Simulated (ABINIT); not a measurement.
# Calculated records

**Rb (Im-3m): phonons and their coupling to the electrons**

The structure is cubic, space group Im-3m (No. 229). Conventional cell: a = 5.575 Å, b = 5.575 Å, c = 5.575 Å, α = 90.00°, β = 90.00°, γ = 90.00°. Nearest to Rb lie 8 Rb at 4.83 Å.

```xyz
1
Lattice="-2.7873 2.7873 2.7873 2.7873 -2.7873 2.7873 2.7873 2.7873 -2.7873" Properties=species:S:1:pos:R:3 pbc="T T T"
Rb    0.0000    0.0000    0.0000
```

- method: DFT PBEsol, scalar-relativistic, plane waves, PseudoDojo norm-conserving pseudopotentials
- program: ABINIT 10.8.3
- settings of one run: cutoff 19 Ha, 8×8×8 k-mesh, nonlocal form Legendre, Gaussian occupations, smearing width 0.01 Ha, tolvrs 1.00e-10, 4×4×4 q-mesh
- notes: The database entry behind the starting cell lists a temperature near 78 K. The program’s warnings: ASR/=0 not allowed with q/=0 => ASR reset to 0 locally 
. These are harmonic frequencies at zero temperature: anharmonic shifts and linewidths and thermal expansion are left out. In a metal the frequencies hang on the k mesh and the smearing, most of all near Kohn anomalies.
- space group after relaxation: Im-3m
- volume per atom: 86.6 Å³
- q mesh: 4×4×4
- lowest mode on the q mesh (acoustic ones at the zone centre apart): 6.84 cm⁻¹
- zero-point energy per atom: 5.88 meV
- heat capacity at 300 K: 24.9 J/(mol atoms K)
- vibrational entropy at 300 K: 74.1 J/(mol atoms K)
- electron-phonon coupling constant: 0.192
- logarithmic mean frequency weighted by the coupling: 31.6 K
- density of states at the Fermi level: 0.908 states/eV/cell
- imaginary modes on the q mesh: none

The electron-phonon coupling of Rb (Im-3m) is weak, λ = 0.19 with ω_log = 32 K; the meshes were not tested. Rb (Im-3m) is dynamically stable on the 4×4×4 mesh; its spectrum reaches 49 cm⁻¹.

Wall times in the study that this comes from, which may hold more runs than are used here (ABINIT, PBEsol, Rb, 1 atom), on shared hosts:

| run | k-mesh | cutoff | q-mesh | hardware | runs | wall time |
| --- | --- | --- | --- | --- | --- | --- |
| single point | 4×4×4 | 19 Ha | – | 4 MPI ranks of AMD EPYC 9R45 (Zen 5) | 1 | 2 s |
| relax cell and atoms | 8×8×8 | 25 Ha | – | 4 MPI ranks of AMD EPYC 9R45 (Zen 5) | 1 | 18 s |
| single point | 8×8×8 | 19 Ha | – | 4 MPI ranks of AMD EPYC 9R45 (Zen 5) | 1 | 4.4 s |
| zone-centre linear response | 8×8×8 | 19 Ha | – | 4 MPI ranks of AMD EPYC 9R45 (Zen 5) | 1 | 6.8 s |
| phonons by linear response | 8×8×8 | 19 Ha | 4×4×4 | 4 MPI ranks of AMD EPYC 9R45 (Zen 5) | 1 | 7 min |
| phonon dispersion | 8×8×8 | 19 Ha | 4×4×4 | 1 thread of AMD EPYC 9R45 (Zen 5) | 1 | 0.62 s |
| phonon density of states | 8×8×8 | 19 Ha | 4×4×4 | 1 thread of AMD EPYC 9R45 (Zen 5) | 1 | 0.62 s |
| non-self-consistent bands | 16×16×16 | 19 Ha | – | 4 MPI ranks of AMD EPYC 9R45 (Zen 5) | 1 | 11 s |
| electron-phonon coupling | 16×16×16 | 19 Ha | 4×4×4 | 4 MPI ranks of AMD EPYC 9R45 (Zen 5) | 3 | 30 to 60 s each |

Each time is that of one step. Some steps read the files of earlier runs, which need not all be listed here.

[Host names and launcher messages were left out of these logs when they were recorded.]

[Logs are printed without paths, hosts, clocks, repeated set-up lines and the standing remarks that a program may print on its own settings, such as how far it seeks lower states.]

[Hosts, paths, dates, database ids (printed as entryN), source tags and the programs' standing remarks are cut or masked in the printed files.]
